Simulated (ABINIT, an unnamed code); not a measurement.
# Quasiparticle gap of Ga2O3 (C2/m) in ABINIT, part 2 of 3

Wanted: ground state, empty states, screening and self-energy for Ga2O3 (C2/m).

ABINIT 10.8.3; PBE and many-body steps on it, plane waves. Known limits of the many-body steps: not at the basis limit; no spin-orbit coupling; coarse k mesh.

So far. Step 2 (Ground state): The gap is indirect, with the least direct gap 0.018 eV higher.

## (3) Bands along the symmetry lines

Level of this step: DFT, PBE, plane waves, norm-conserving pseudopotentials (ABINIT).

Levels along a band path, at the cheap level, show where the edges lie and whether the meshes to come will hold them.

run.abi reads:

```
acell 3*1.0 Angstrom
rprim 
  6.107000000000 -1.518550000000 0.000000000000
  6.107000000000 1.518550000000 0.000000000000
  -1.385988895900 0.000000000000 5.630008738000
ntypat 2
znucl 31 8
natom 10
typat 1 1 1 1 2 2 2 2 2 2
xred 
  0.090500000000 0.090500000000 0.794600000000
  0.909500000000 0.909500000000 0.205400000000
  0.658660000000 0.658660000000 0.314020000000
  0.341340000000 0.341340000000 0.685980000000
  0.164500000000 0.164500000000 0.109800000000
  0.835500000000 0.835500000000 0.890200000000
  0.173300000000 0.173300000000 0.563200000000
  0.826700000000 0.826700000000 0.436800000000
  0.495900000000 0.495900000000 0.256600000000
  0.504100000000 0.504100000000 0.743400000000
pp_dirpath "pseudos"
pseudos "Ga.upf, O.upf"
ecut 45
iscf -2
irdden 1
kptopt 0
nkpt 40
kpt 
  0.00000000 0.00000000 0.00000000
  -0.06659860 0.06659860 0.00000000
  -0.13319720 0.13319720 0.00000000
  -0.19979580 0.19979580 0.00000000
  -0.26639440 0.26639440 0.00000000
  -0.73360560 -0.26639440 0.00000000
  -0.67520420 -0.32479580 0.00000000
  -0.61680280 -0.38319720 0.00000000
  -0.55840140 -0.44159860 0.00000000
  -0.50000000 -0.50000000 0.00000000
  -0.37500000 -0.37500000 0.00000000
  -0.25000000 -0.25000000 0.00000000
  -0.12500000 -0.12500000 0.00000000
  0.00000000 0.00000000 0.00000000
  -0.12500000 -0.12500000 0.12500000
  -0.25000000 -0.25000000 0.25000000
  -0.37500000 -0.37500000 0.37500000
  -0.50000000 -0.50000000 0.50000000
  -0.56046527 -0.43953473 0.50000000
  -0.62093054 -0.37906946 0.50000000
  -0.68139580 -0.31860420 0.50000000
  -0.74186107 -0.25813893 0.50000000
  -0.25813893 0.25813893 0.50000000
  -0.19360420 0.19360420 0.50000000
  -0.12906946 0.12906946 0.50000000
  -0.06453473 0.06453473 0.50000000
  0.00000000 0.00000000 0.50000000
  0.00000000 0.00000000 0.37500000
  0.00000000 0.00000000 0.25000000
  0.00000000 0.00000000 0.12500000
  0.00000000 0.00000000 0.00000000
  -0.50000000 0.00000000 0.50000000
  -0.37500000 0.00000000 0.37500000
  -0.25000000 0.00000000 0.25000000
  -0.12500000 0.00000000 0.12500000
  0.00000000 0.00000000 0.00000000
  -0.12500000 0.00000000 0.00000000
  -0.25000000 0.00000000 0.00000000
  -0.37500000 0.00000000 0.00000000
  -0.50000000 0.00000000 0.00000000
istwfk *1
nband 67
nbdbuf 2
tolwfr 1e-08
nstep 40
prtwf 0
prtvol 0
indata_prefix "in"
outdata_prefix "out"
tmpdata_prefix "tmp"
```

The run is started by

```console
$ OMP_NUM_THREADS=1 mpirun -n 4 abinit run.abi > log
```

Numbers of over 12 decimals in the logs are rounded to 6 here.

Output:

```text
.Version 10.8.3 of ABINIT. v10.8.2 released Aug 2026.

 Symmetries : space group C2/m (# 12); Bravais mC (1-face-center monocl.)
[... echo of the input left out ...]
== DATASET  1 ==================================================================
-   mpi_nproc: 4, omp_nthreads: 1 (-1 if OMP is not activated)

--- !DatasetInfo
iteration_state: {dtset: 1, }
dimensions: {natom: 10, nkpt: 40, mband: 67, nsppol: 1, nspinor: 1, nspden: 1, mpw: 10196, }
cutoff_energies: {ecut:  45.0, pawecutdg:  -1.0, }
electrons: {nelect:   1.20000000E+02, charge:   0.00000000E+00, occopt:   1.00000000E+00, tsmear:   1.00000000E-02, }

 Real(R)+Recip(G) space primitive vectors, cartesian coordinates (Bohr,Bohr^-1):
 R(1)= 11.5405575 -2.8696436  0.0000000  G(1)=  0.0433255 -0.1742377  0.0106658
 R(2)= 11.5405575  2.8696436  0.0000000  G(2)=  0.0433255  0.1742377  0.0106658
 R(3)= -2.6191394  0.0000000 10.6391746  G(3)=  0.0000000  0.0000000  0.0939923
 Unit cell volume ucvol=  7.0468120E+02 bohr^3
 Angles (23,13,12)=  1.03413542E+02  1.03413542E+02  2.79276276E+01 degrees

 getcut: wavevector=  0.0000  0.0000  0.0000  ngfft=  72  72  72
         ecut(hartree)=     45.000   => boxcut(ratio)=   2.00517

--- Pseudopotential description ------------------------------------------------
- Ga Generated using ONCVPSP code by D. R. Hamann
- 31.00000  21.00000  171031                  znucl, zion, pspdat
12 -101130 2 -1 1902                          pspcod,pspxc,lmax,lloc,mmax
     nproj     2     2     2
  pspatm : epsatm=   21.85474337
         --- l  ekb(1:nproj) -->
             0    4.962806   -1.220223
             1   -5.679278   -1.350476
             2  -10.596651   -3.839775
 pspatm: atomic psp has been read  and splines computed

- O Generated using ONCVPSP code by D. R. Hamann
-  8.00000   6.00000  171031                  znucl, zion, pspdat
12 -101130 2 -1 936                           pspcod,pspxc,lmax,lloc,mmax
     nproj     2     2     1
  pspatm : epsatm=    6.17005460
         --- l  ekb(1:nproj) -->
[...]
2   -1.331955
 pspatm: atomic psp has been read  and splines computed

--------------------------------------------------------------------------------

================================================================================
 prteigrs : about to open file out_EIG
 Non-SCF case, kpt    1 (  0.00000  0.00000  0.00000), residuals and eigenvalues=
  4.17E-09  3.76E-09  4.24E-09  3.69E-09  7.45E-09  6.95E-09  4.05E-09  5.32E-09
  1.26E-09  1.68E-09  2.70E-09  3.92E-09  5.79E-09  4.53E-09  5.67E-09  3.56E-09
  2.16E-09  9.33E-09  9.03E-09  4.71E-09  1.71E-09  9.65E-09  7.51E-09  8.50E-09
[...]
-5.0183E+00 -5.0183E+00 -5.0142E+00 -5.0142E+00 -3.2068E+00 -3.2068E+00
 -3.2062E+00 -3.2062E+00 -3.2043E+00 -3.2043E+00 -3.2020E+00 -3.2020E+00
 -3.2009E+00 -3.2009E+00 -3.2009E+00 -3.2008E+00 -5.0489E-01 -4.6264E-01
[...]
1.3388E-01  1.4225E-01  1.6159E-01  1.6323E-01  1.7259E-01  1.8497E-01
  3.9958E-01  4.3134E-01  4.5691E-01  4.6662E-01  4.8685E-01  5.0566E-01
  5.5802E-01

--- !ResultsGS
iteration_state: {dtset: 1, }
comment   : Summary of ground state results
lattice_vectors:
- [ 11.5405575,  -2.8696436,   0.0000000, ]
- [ 11.5405575,   2.8696436,   0.0000000, ]
- [ -2.6191394,   0.0000000,  10.6391746, ]
lattice_lengths: [  11.89199,   11.89199,   10.95682, ]
lattice_angles: [103.414, 103.414,  27.928, ] # degrees, (23, 13, 12)
lattice_volume:   7.0468120E+02
convergence: {deltae:  0.000E+00, res2:  0.000E+00, residm:  9.963E-09, diffor:  0.000E+00, }
etotal    :  -1.09291994E+03
entropy   :   0.00000000E+00
fermie    :   1.89471188E-01
cartesian_stress_tensor: null
pressure_GPa: null
xred      :
- [  9.0500E-02,   9.0500E-02,   7.9460E-01, Ga]
- [  9.0950E-01,   9.0950E-01,   2.0540E-01, Ga]
- [  6.5866E-01,   6.5866E-01,   3.1402E-01, Ga]
- [  3.4134E-01,   3.4134E-01,   6.8598E-01, Ga]
- [  1.6450E-01,   1.6450E-01,   1.0980E-01,  O]
- [  8.3550E-01,   8.3550E-01,   8.9020E-01,  O]
- [  1.7330E-01,   1.7330E-01,   5.6320E-01,  O]
- [  8.2670E-01,   8.2670E-01,   4.3680E-01,  O]
- [  4.9590E-01,   4.9590E-01,   2.5660E-01,  O]
- [  5.0410E-01,   5.0410E-01,   7.4340E-01,  O]
cartesian_forces: null
force_length_stats: {min: null, max: null, mean: null, }

 Integrated electronic density in atomic spheres:
 ------------------------------------------------
 Atom  Sphere_radius  Integrated_density
[...]
================================================================================

 ----iterations are completed or convergence reached----

 Mean square residual over all n,k,spin=   53.793E-10; max=  99.635E-10
 reduced coordinates (array xred) for   10 atoms
[...]
cartesian coordinates (angstrom) at end:
    1      0.00406022     0.000000     4.473605
    2     10.823951    -0.000000     1.156404
    3      7.609645     0.000000     1.767935
[...]
9      5.701278    -0.000000     1.444660
   10      5.126733     0.000000     4.185348
 length scales=  1.889726125908  1.889726125908  1.889726125908 bohr
              =  1.000000000000  1.000000000000  1.000000000000 angstroms
 prteigrs : about to open file out_EIG
 Eigenvalues (hartree) for nkpt=  40  k points:
 kpt#   1, nband= 67, wtk=  1.00000, kpt=  0.0000  0.0000  0.0000 (reduced coord)
[...]
kpt#   2, nband= 67, wtk=  1.00000, kpt= -0.0666  0.0666  0.0000 (reduced coord)
[...]
kpt#   3, nband= 67, wtk=  1.00000, kpt= -0.1332  0.1332  0.0000 (reduced coord)
[...]
kpt#  39, nband= 67, wtk=  1.00000, kpt= -0.3750  0.0000  0.0000 (reduced coord)
[...]
0.51327    0.51947    0.54683
 kpt#  40, nband= 67, wtk=  1.00000, kpt= -0.5000  0.0000  0.0000 (reduced coord)
[...]
0.05722    0.06539    0.07440    0.07518    0.11105    0.12030    0.13388    0.14225
   0.16159    0.16323    0.17259    0.18497    0.39958    0.43134    0.45691    0.46662
   0.48685    0.50566    0.55802

== END DATASET(S) ==============================================================
================================================================================

 -outvars: echo values of variables after computation  --------
            nband          67
             nkpt          40
          spgroup          12
 [... the other variables as echoed above ...]

 Calculation completed.
```

This step gave:

| Property | Result |
| --- | --- |
| gap | 2.451 eV |
| k of the valence top | -0.5605, -0.4395, 0.5 |
| k of the conduction bottom | 0, 0, 0 |
| least direct gap | 2.480 eV |

The gap is 2.451 eV, −0.011 eV from the run before at this level.

The electronic bands at the labelled points (eV, zero at the top of the highest filled band):

```
     point  band 57  band 58  band 59  band 60  band 61  band 62  band 63  band 64
         Γ    -0.67    -0.48    -0.29    -0.03     2.45     5.74     6.77     6.80
   halfway    -1.07    -0.71    -0.63    -0.05     4.92     6.38     7.08     7.96
         C    -0.86    -0.76    -0.49    -0.13     5.84     6.50     7.01     7.17
jump to C2    -0.86    -0.76    -0.49    -0.13     5.84     6.50     7.01     7.17
   halfway    -0.85    -0.60    -0.47    -0.11     5.41     5.50     6.77     7.44
        Y2    -0.68    -0.68    -0.42    -0.17     4.60     4.85     5.88     6.63
   halfway    -0.70    -0.67    -0.58    -0.09     3.30     5.55     6.32     6.76
         Γ    -0.67    -0.48    -0.29    -0.03     2.45     5.74     6.77     6.80
   halfway    -0.70    -0.62    -0.53    -0.08     3.66     5.71     6.54     6.84
        M2    -0.65    -0.62    -0.60    -0.01     5.22     5.35     6.29     6.58
   halfway    -0.89    -0.83    -0.65    -0.13     6.34     6.42     7.18     7.50
         D    -1.14    -0.89    -0.87    -0.64     6.98     7.05     7.71     8.09
jump to D2    -1.14    -0.89    -0.87    -0.64     6.98     7.05     7.71     8.09
   halfway    -1.10    -0.83    -0.42    -0.41     5.90     6.04     7.94     8.18
         A    -0.65    -0.64    -0.51    -0.31     4.81     4.93     6.76     7.26
   halfway    -0.65    -0.58    -0.47    -0.27     3.37     5.90     6.55     6.98
         Γ    -0.67    -0.48    -0.29    -0.03     2.45     5.74     6.77     6.80
jump to L2    -1.12    -1.05    -0.74    -0.65     6.95     6.98     7.87     8.06
   halfway    -1.03    -0.83    -0.43    -0.30     5.17     6.54     7.39     8.03
         Γ    -0.67    -0.48    -0.29    -0.03     2.45     5.74     6.77     6.80
   halfway    -1.06    -0.74    -0.53    -0.06     4.77     6.34     7.00     8.04
        V2    -0.77    -0.73    -0.47    -0.13     5.71     6.57     7.27     7.53
```

## (4) Empty states on the mesh, 4×4×2 mesh, 216 bands

The sums over transitions need many empty states on a uniform mesh; this step solves for them.

run.abi reads:

```
acell 3*1.0 Angstrom
rprim 
  6.107000000000 -1.518550000000 0.000000000000
  6.107000000000 1.518550000000 0.000000000000
  -1.385988895900 0.000000000000 5.630008738000
ntypat 2
znucl 31 8
natom 10
typat 1 1 1 1 2 2 2 2 2 2
xred 
  0.090500000000 0.090500000000 0.794600000000
  0.909500000000 0.909500000000 0.205400000000
  0.658660000000 0.658660000000 0.314020000000
  0.341340000000 0.341340000000 0.685980000000
  0.164500000000 0.164500000000 0.109800000000
  0.835500000000 0.835500000000 0.890200000000
  0.173300000000 0.173300000000 0.563200000000
  0.826700000000 0.826700000000 0.436800000000
  0.495900000000 0.495900000000 0.256600000000
  0.504100000000 0.504100000000 0.743400000000
pp_dirpath "pseudos"
pseudos "Ga.upf, O.upf"
ecut 45
ngkpt 4 4 2
nshiftk 1
shiftk 0 0 0
kptopt 1
chksymbreak 0
iscf -2
irdden 1
istwfk *1
nband 216
nbdbuf 18
tolwfr 1e-09
nstep 60
prtvol 0
indata_prefix "in"
outdata_prefix "out"
tmpdata_prefix "tmp"
```

Output:

```text
.Version 10.8.3 of ABINIT. v10.8.2 released Aug 2026.

 Symmetries : space group C2/m (# 12); Bravais mC (1-face-center monocl.)
[... echo of the input left out ...]
== DATASET  1 ==================================================================
-   mpi_nproc: 4, omp_nthreads: 1 (-1 if OMP is not activated)

--- !DatasetInfo
iteration_state: {dtset: 1, }
dimensions: {natom: 10, nkpt: 14, mband: 216, nsppol: 1, nspinor: 1, nspden: 1, mpw: 10196, }
cutoff_energies: {ecut:  45.0, pawecutdg:  -1.0, }
electrons: {nelect:   1.20000000E+02, charge:   0.00000000E+00, occopt:   1.00000000E+00, tsmear:   1.00000000E-02, }

 Real(R)+Recip(G) space primitive vectors, cartesian coordinates (Bohr,Bohr^-1):
 R(1)= 11.5405575 -2.8696436  0.0000000  G(1)=  0.0433255 -0.1742377  0.0106658
 R(2)= 11.5405575  2.8696436  0.0000000  G(2)=  0.0433255  0.1742377  0.0106658
 R(3)= -2.6191394  0.0000000 10.6391746  G(3)=  0.0000000  0.0000000  0.0939923
 Unit cell volume ucvol=  7.0468120E+02 bohr^3
 Angles (23,13,12)=  1.03413542E+02  1.03413542E+02  2.79276276E+01 degrees

 getcut: wavevector=  0.0000  0.0000  0.0000  ngfft=  72  72  72
         ecut(hartree)=     45.000   => boxcut(ratio)=   2.00517

--- Pseudopotential description ------------------------------------------------
- Ga Generated using ONCVPSP code by D. R. Hamann
- 31.00000  21.00000  171031                  znucl, zion, pspdat
12 -101130 2 -1 1902                          pspcod,pspxc,lmax,lloc,mmax
     nproj     2     2     2
  pspatm : epsatm=   21.85474337
         --- l  ekb(1:nproj) -->
             0    4.962806   -1.220223
             1   -5.679278   -1.350476
             2  -10.596651   -3.839775
 pspatm: atomic psp has been read  and splines computed

- O Generated using ONCVPSP code by D. R. Hamann
-  8.00000   6.00000  171031                  znucl, zion, pspdat
12 -101130 2 -1 936                           pspcod,pspxc,lmax,lloc,mmax
     nproj     2     2     1
  pspatm : epsatm=    6.17005460
         --- l  ekb(1:nproj) -->
[...]
2   -1.331955
 pspatm: atomic psp has been read  and splines computed

--------------------------------------------------------------------------------

================================================================================
 prteigrs : about to open file out_EIG
 Non-SCF case, kpt    1 (  0.00000  0.00000  0.00000), residuals and eigenvalues=
  8.54E-10  6.87E-10  2.75E-10  6.45E-10  2.37E-10  2.59E-10  2.07E-10  2.10E-10
  2.16E-10  2.30E-10  1.83E-10  1.84E-10  2.61E-10  2.49E-10  2.09E-10  2.19E-10
  1.35E-10  2.66E-10  2.24E-10  2.28E-10  2.09E-10  1.92E-10  3.60E-10  4.70E-10
[...]
-5.0183E+00 -5.0183E+00 -5.0142E+00 -5.0142E+00 -3.2068E+00 -3.2068E+00
 -3.2062E+00 -3.2062E+00 -3.2043E+00 -3.2043E+00 -3.2020E+00 -3.2020E+00
 -3.2009E+00 -3.2009E+00 -3.2009E+00 -3.2008E+00 -5.0489E-01 -4.6264E-01
[...]
2.6125E+00  2.6155E+00  2.6253E+00  2.6338E+00  2.6349E+00  2.6837E+00
  2.6857E+00  2.7127E+00  2.7269E+00  2.7330E+00  2.7508E+00  2.7787E+00
 prteigrs : prtvol=0 or 1, do not print more k-points.

--- !ResultsGS
iteration_state: {dtset: 1, }
comment   : Summary of ground state results
lattice_vectors:
- [ 11.5405575,  -2.8696436,   0.0000000, ]
- [ 11.5405575,   2.8696436,   0.0000000, ]
- [ -2.6191394,   0.0000000,  10.6391746, ]
lattice_lengths: [  11.89199,   11.89199,   10.95682, ]
lattice_angles: [103.414, 103.414,  27.928, ] # degrees, (23, 13, 12)
lattice_volume:   7.0468120E+02
convergence: {deltae:  0.000E+00, res2:  0.000E+00, residm:  9.974E-10, diffor:  0.000E+00, }
etotal    :  -1.09291994E+03
entropy   :   0.00000000E+00
fermie    :   1.89471188E-01
cartesian_stress_tensor: null
pressure_GPa: null
xred      :
- [  9.0500E-02,   9.0500E-02,   7.9460E-01, Ga]
- [  9.0950E-01,   9.0950E-01,   2.0540E-01, Ga]
- [  6.5866E-01,   6.5866E-01,   3.1402E-01, Ga]
- [  3.4134E-01,   3.4134E-01,   6.8598E-01, Ga]
- [  1.6450E-01,   1.6450E-01,   1.0980E-01,  O]
- [  8.3550E-01,   8.3550E-01,   8.9020E-01,  O]
- [  1.7330E-01,   1.7330E-01,   5.6320E-01,  O]
- [  8.2670E-01,   8.2670E-01,   4.3680E-01,  O]
- [  4.9590E-01,   4.9590E-01,   2.5660E-01,  O]
- [  5.0410E-01,   5.0410E-01,   7.4340E-01,  O]
cartesian_forces: null
force_length_stats: {min: null, max: null, mean: null, }

 Integrated electronic density in atomic spheres:
 ------------------------------------------------
 Atom  Sphere_radius  Integrated_density
[...]
================================================================================

 ----iterations are completed or convergence reached----

 Mean square residual over all n,k,spin=   41.675E-11; max=  99.743E-11
 reduced coordinates (array xred) for   10 atoms
[...]
0.495900000000      0.495900000000      0.256600000000
       0.504100000000      0.504100000000      0.743400000000

 cartesian coordinates (angstrom) at end:
    1      0.00406022     0.000000     4.473605
    2     10.823951    -0.000000     1.156404
    3      7.609645     0.000000     1.767935
[...]
9      5.701278    -0.000000     1.444660
   10      5.126733     0.000000     4.185348
 length scales=  1.889726125908  1.889726125908  1.889726125908 bohr
              =  1.000000000000  1.000000000000  1.000000000000 angstroms
 prteigrs : about to open file out_EIG
 Eigenvalues (hartree) for nkpt=  14  k points:
 kpt#   1, nband=216, wtk=  0.03125, kpt=  0.0000  0.0000  0.0000 (reduced coord)
[...]
2.54907    2.55964    2.59685    2.61027    2.61248    2.61551    2.62530    2.63375
   2.63490    2.68371    2.68565    2.71272    2.72689    2.73299    2.75085    2.77869
 prteigrs : prtvol=0 or 1, do not print more k-points.

== END DATASET(S) ==============================================================
================================================================================

 -outvars: echo values of variables after computation  --------
            nband         216
             nkpt          14
          spgroup          12
 [... the other variables as echoed above ...]

 Calculation completed.
```

Numbers from this step:

```
gap                                                           : 2.462 eV
k of the valence top                                          : 0.5, 0.5, 0.5
k of the conduction bottom                                    : 0, 0, 0
least direct gap                                              : 2.480 eV
k points computed                                             : 14
lowest point of the top converged band, above the valence top : 63.2205 eV
```

On this mesh the gap is 2.462 eV.

(Continued in part 3 of 3.)

[Paths, hosts, dates, memory and timing lines, banners, echoed tables and standing remarks are left out of the program output.]

[Logs are printed without paths, hosts, clocks, repeated set-up lines and the standing remarks that a program may print on its own settings, such as how far it seeks lower states.]

[Runs of the session that timed out or met a known fault of the program may be left out.]

[Hosts, paths, dates, database ids (printed as entryN), source tags and the programs' standing remarks are cut or masked in the printed files.]

[G0W0 gaps are taken among the corrected bands and points alone; a level outside them can change the order at an edge.]

[Where the unnamed code stands beside ABINIT at settings called matched, ABINIT's density can come from a denser mesh and the files from another edition; pairs whose starting gaps differed by over 0.03 eV were left out, so agreement reads better than it is.]
